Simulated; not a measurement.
## GaN (P6_3mc): gap on mesh against volume, fitted and tested on a withheld row

The database entry behind the starting cell differs from later determinations by our own check (about 0.3 % short, ideal inner coordinate), so it need not match the best structure at ambient conditions.

System: GaN (P6_3mc), 2 N and 2 Ga in the cell. From the study “Phonons of GaN (P6_3mc) against volume”.

Method: DFT LDA, scalar-relativistic, plane waves, PAW; PAW set soft_1. Settings shared by all rows: cutoff 420 eV. The PAW files were made for PBE; the program adapts parts of them to the functional of the run, but their partial waves stay those of PBE, an approximation that was not tested in this session. Only the zone centre was solved, so an instability at another wavevector cannot show here.

Each row is one cell with its response, relaxed at fixed volume as far as symmetry leaves anything free; energies are extrapolated to zero smearing, and E0 is that at rest; the axis is the Cartesian z axis of the cell; shape and atoms are relaxed in each cell where symmetry leaves them free.

Results; the value marked ? is withheld:

| volume (Å³/atom) | gap on mesh (eV) |
| --- | --- |
| 9.9451 | 2.838 |
| 10.166 | 2.693 |
| 10.387 | 2.549 |
| 10.608 | 2.409 |
| 10.829 | 2.270 |
| 10.94 | 2.202 |
| 11.05 | ? |
| 11.271 | 2.002 |
| 11.492 | 1.871 |
| 11.713 | 1.743 |

Q: What gap on mesh should the row at volume = 11.05 Å³/atom hold? Fit a suitable law to the other rows.

**Law.** While the same band edges bound the gap, it moves smoothly with the deformation; a parabola in u = ln(V/10.94) holds the slope and its change. In symbols, E_g = c0 + c1 u + c2 u², with gap on mesh in eV.

**Fit.** Least squares on 9 rows gives c0 = 2.20215, c1 = -6.70589 and c2 = -0.33732.

| volume (Å³/atom) | u | computed | fit | computed − fit |
| --- | --- | --- | --- | --- |
| 9.9451 | -0.095346 | 2.838 | 2.8385 | -0.0005 |
| 10.166 | -0.073377 | 2.693 | 2.6924 | 0.0006 |
| 10.387 | -0.051871 | 2.549 | 2.5491 | -0.0001 |
| 10.608 | -0.030817 | 2.409 | 2.4085 | 0.0005 |
| 10.829 | -0.010198 | 2.270 | 2.2705 | -0.0005 |
| 10.94 | 0 | 2.202 | 2.2022 | -0.0002 |
| 11.271 | 0.029807 | 2.002 | 2.0020 | 0.0000 |
| 11.492 | 0.049225 | 1.871 | 1.8712 | -0.0002 |
| 11.713 | 0.068274 | 1.743 | 1.7427 | 0.0003 |

The slope at u = 0 is -6.71 eV per unit of ln V, the volume deformation potential of the gap.

**Prediction.** At volume = 11.05 Å³/atom, u = 0.010005, so the law predicts 2.1350 eV. The computed value is 2.134 eV, 0.0010 below the prediction (under 0.1 % of it). The row lies between fitted rows, so this is an interpolation. The miss is 2.8 times the rms residual of the fit, 0.0004.

Wall times in the study that this comes from, which may hold more runs than are used here (LDA, GaN, 4 atoms, cutoff 420 eV), all on 8 threads of Arm Neoverse V2, shared host:

| run | k-mesh | runs | wall time |
| --- | --- | --- | --- |
| cell relaxation | 12×12×6 | 1 | 7.7 s |
| cell relaxation | 15×15×8 | 10 | 3.6 to 7.7 s each |
| DFPT phonons and Raman tensors | 15×15×8 | 1 | 4.9 min |
| DFPT phonons | 15×15×8 | 9 | 65 to 76 s each |

[Hosts, paths, dates, database ids (printed as entryN), source tags and the programs' standing remarks are cut or masked in the printed files.]
